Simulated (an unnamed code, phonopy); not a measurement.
# Quasi-harmonic thermodynamics of CsH (Fm-3m), part 2 of 2

Aim: the lattice, expansion, heat capacity and bulk modulus of CsH as it warms.

unnamed code; DFT LDA, scalar-relativistic, plane waves, PAW.

So far, principal linear expansion coefficients at 298 K (× 1e-6/K): step 7 (phonons on strained cells, q-mesh 2×2×2) 31.5. Also isothermal bulk modulus at 298 K (GPa): step 7 9.57. The relaxed cell has a = 6.097 Å (conventional setting).

The database entry behind the starting cell differs from later determinations by our own check (0.1 to 0.3 % short, probably kX units), so it need not match the best structure at ambient conditions.

## 9. Phonons on strained cells, q-mesh 4×4×4 (continued)

Quasi-harmonic; a, b, c are the run's own cell vectors. Expansion, by row:

```csv
T (K),a (Å),b (Å),c (Å),alpha (deg),beta (deg),gamma (deg),cell volume (Å³/cell),alpha_a (1e-6/K),alpha_b (1e-6/K),alpha_c (1e-6/K),alpha_V (1e-6/K),C_P (J/mol-atom/K),C_V (J/mol-atom/K),S (J/mol-atom/K),B_T (GPa),B_S (GPa),Grueneisen,extrapolation,fit error (1e-6/K)
0,4.36,4.36,4.36,60,60,60,58.59,0,0,0,0,0,0,0,11.07,11.07,-,0,0
25,4.36,4.36,4.36,60,60,60,58.6,6.34,6.34,6.34,19.02,7.584,7.582,4.333,11.05,11.05,0.489,0,0.01
50,4.361,4.361,4.361,60,60,60,58.63,9.51,9.51,9.51,28.53,10.91,10.9,10.9,10.97,10.97,0.507,0,0.01
75,4.362,4.362,4.362,60,60,60,58.68,10.59,10.59,10.59,31.78,11.81,11.8,15.53,10.88,10.89,0.518,0,0.01
100,4.363,4.363,4.363,60,60,60,58.73,11.91,11.91,11.91,35.74,12.47,12.45,19.01,10.78,10.8,0.547,0,0.01
125,4.364,4.364,4.364,60,60,60,58.79,14.04,14.04,14.04,42.13,13.34,13.3,21.88,10.67,10.7,0.598,0,0.01
150,4.366,4.366,4.366,60,60,60,58.85,16.81,16.81,16.81,50.44,14.41,14.34,24.41,10.55,10.6,0.657,0,0.01
175,4.368,4.368,4.368,60,60,60,58.93,19.88,19.88,19.88,59.63,15.57,15.46,26.72,10.41,10.49,0.713,0,0.02
200,4.37,4.37,4.37,60,60,60,59.03,22.98,22.98,22.98,68.93,16.71,16.54,28.87,10.27,10.37,0.761,0,0.03
225,4.373,4.373,4.373,60,60,60,59.14,25.98,25.98,25.98,77.93,17.79,17.54,30.9,10.11,10.25,0.8,0,0.04
250,4.376,4.376,4.376,60,60,60,59.26,28.82,28.82,28.82,86.45,18.76,18.43,32.83,9.95,10.13,0.833,0,0.05
275,4.379,4.379,4.379,60,60,60,59.39,31.49,31.49,31.49,94.47,19.64,19.21,34.66,9.78,10,0.86,0,0.05
298.1,4.383,4.383,4.383,60,60,60,59.53,33.83,33.83,33.83,101.5,20.37,19.84,36.27,9.62,9.88,0.882,0,0.06
300,4.383,4.383,4.383,60,60,60,59.54,34.01,34.01,34.01,102,20.42,19.88,36.4,9.61,9.87,0.884,0,0.06
325,4.387,4.387,4.387,60,60,60,59.7,36.4,36.4,36.4,109.2,21.12,20.47,38.06,9.43,9.73,0.904,0,0.05
350,4.391,4.391,4.391,60,60,60,59.87,38.7,38.7,38.7,116.1,21.76,20.97,39.65,9.25,9.59,0.923,0,0.05
375,4.395,4.395,4.395,60,60,60,60.04,40.93,40.93,40.93,122.8,22.33,21.41,41.17,9.06,9.45,0.94,0,0.08
400,4.4,4.4,4.4,60,60,60,60.23,43.12,43.12,43.12,129.3,22.86,21.78,42.63,8.87,9.31,0.955,0,0.12
425,4.405,4.405,4.405,60,60,60,60.43,45.29,45.29,45.29,135.9,23.34,22.11,44.03,8.68,9.16,0.97,0,0.16
450,4.41,4.41,4.41,60,60,60,60.64,47.49,47.49,47.49,142.5,23.8,22.39,45.38,8.48,9.01,0.985,0,0.19
475,4.415,4.415,4.415,60,60,60,60.87,49.72,49.72,49.72,149.2,24.24,22.64,46.68,8.27,8.86,0.999,0,0.19
500,4.421,4.421,4.421,60,60,60,61.1,52.02,52.02,52.02,156.1,24.66,22.86,47.93,8.06,8.7,1.013,0,0.18
```

Expansion coefficient against temperature; values in 1e-6/K:

```csv
temperature (K),volume,principal 1
0,0,0
25,19.0,6.34
50,28.5,9.51
75,31.8,10.6
100,35.7,11.9
125,42.1,14.0
150,50.4,16.8
175,59.6,19.9
200,68.9,23.0
225,77.9,26.0
250,86.5,28.8
275,94.5,31.5
298,101,33.8
300,102,34.0
325,109,36.4
350,116,38.7
375,123,40.9
400,129,43.1
425,136,45.3
450,142,47.5
475,149,49.7
500,156,52.0
```

Changing the q-mesh (2×2×2 → 4×4×4) takes the volume expansion at 298 K from 94.4 to 101 × 10⁻⁶/K and B_T from 9.57 to 9.62 GPa.

## 10. Quasi-harmonic fit by phonopy

This step: DFT LDA, scalar-relativistic, plane waves, PAW (phonopy 4.10.0).

Numbers from this step:

- volume expansion coefficient at 300 K: 102.1 1e-6/K
- isothermal bulk modulus at 300 K: 9.6 GPa
- C_P at 300 K: 20.43 J/mol-atom/K
- Grüneisen parameter at 300 K: 0.884

The energy (each curve on its own zero) by volume; values in meV/atom:

```csv
volume (Å³/atom),static,F at 0 K,F at 300 K,F at 500 K
28.34,0,3.06,4.36,6.08
28.76,0.24,2.26,3.19,4.39
29.37,1.35,1.92,2.27,2.68
29.91,3.01,2.35,2.13,1.81
30.45,5.29,3.4,2.56,1.47
31.00,8.17,5.07,3.54,1.62
```

Phonopy-qha, vinet fit of F(V) at each temperature. Qha vinet, by row:

```csv
T (K),fitted volume (Å³/atom),alpha_V (1e-6/K),B_T (GPa),C_P (J/mol-atom/K),Grueneisen
75,29.34,31.9,10.88,11.99,0.5195
100,29.36,36.14,10.78,12.6,0.5533
125,29.39,42.44,10.67,13.42,0.6026
150,29.43,50.57,10.55,14.46,0.659
175,29.47,59.65,10.41,15.6,0.7129
200,29.51,68.9,10.26,16.73,0.7599
225,29.57,77.89,10.11,17.79,0.7993
250,29.63,86.42,9.94,18.77,0.8321
275,29.7,94.47,9.78,19.64,0.8598
300,29.77,102.1,9.6,20.43,0.8835
325,29.85,109.3,9.42,21.13,0.9043
350,29.93,116.2,9.24,21.76,0.9229
375,30.02,122.9,9.05,22.34,0.9399
400,30.12,129.5,8.87,22.86,0.9558
425,30.22,136,8.67,23.35,0.9708
450,30.32,142.5,8.48,23.81,0.9853
475,30.43,149.1,8.28,24.25,0.9994
```

Table of volume expansion coefficient by temperature; values in 1e-6/K:

```csv
temperature (K),"phonopy-qha, Vinet",unnamed code's own study
75,31.9,31.8
100,36.1,35.7
125,42.4,42.1
150,50.6,50.4
175,59.6,59.6
200,68.9,68.9
225,77.9,77.9
250,86.4,86.5
275,94.5,94.5
300,102,102
325,109,109
350,116,116
375,123,123
400,129,129
425,136,136
450,142,142
475,149,149
```

The fit gives a volume expansion of 102 × 10⁻⁶/K at 300 K, against 101 at 298 K from the study itself, whose static fit uses more cells.

## 11. Summary of results

```
settings of these figures                        : LDA, 487.2 eV, k 8×8×8, q 4×4×4
volume expansion coefficient at 298 K            : 101.5 1e-6/K
C_P at 298 K                                     : 20.37 J/mol-atom/K
entropy at 298 K                                 : 36.27 J/mol-atom/K
isothermal bulk modulus at 298 K                 : 9.621 GPa
Grüneisen parameter at 298 K                     : 0.8823
volume at 298 K                                  : 29.76 Å³/atom
principal linear expansion coefficients at 298 K : 33.83, 33.83, 33.83 1e-6/K
```

In words: Near room temperature CsH expands by 101 × 10⁻⁶/K in volume by LDA, with C_P = 20.4 J/(mol K) per mole of atoms and B_T = 9.62 GPa. C_P at room temperature is 82 % of the classical 3R an atom; C_V is 80 %, and the rest is expansion work. Changing the q-mesh moves the volume expansion at 298 K between 94.4 and 101 × 10⁻⁶/K, while the CPU time spans a factor of 5.3. The PAW files were made for PBE and are used here under another functional, for which the program regenerates the frozen cores. The cell of these runs is 13 % smaller in volume than the database cell; frequencies and all that rests on them shift with it.

The run (unnamed code, DFPT phonons and thermal expansion, LDA, CsH, 2 atoms, k-mesh 8×8×8, cutoff 487.2 eV, q-mesh 4×4×4) took 19 min on 2 threads of Arm Neoverse V2, shared host.

[Logs are printed without paths, hosts, clocks, repeated set-up lines and the standing remarks that a program may print on its own settings, such as how far it seeks lower states.]

[Hosts, paths, dates, database ids (printed as entryN), source tags and the programs' standing remarks are cut or masked in the printed files.]

[A step with changed settings may run another functional than the one named; its input shows which.]

[Pressures of single members of a volume series are the stress at the run's cutoff; with an incomplete basis they can lie off −dE/dV of the same runs, and they are not shown converged.]
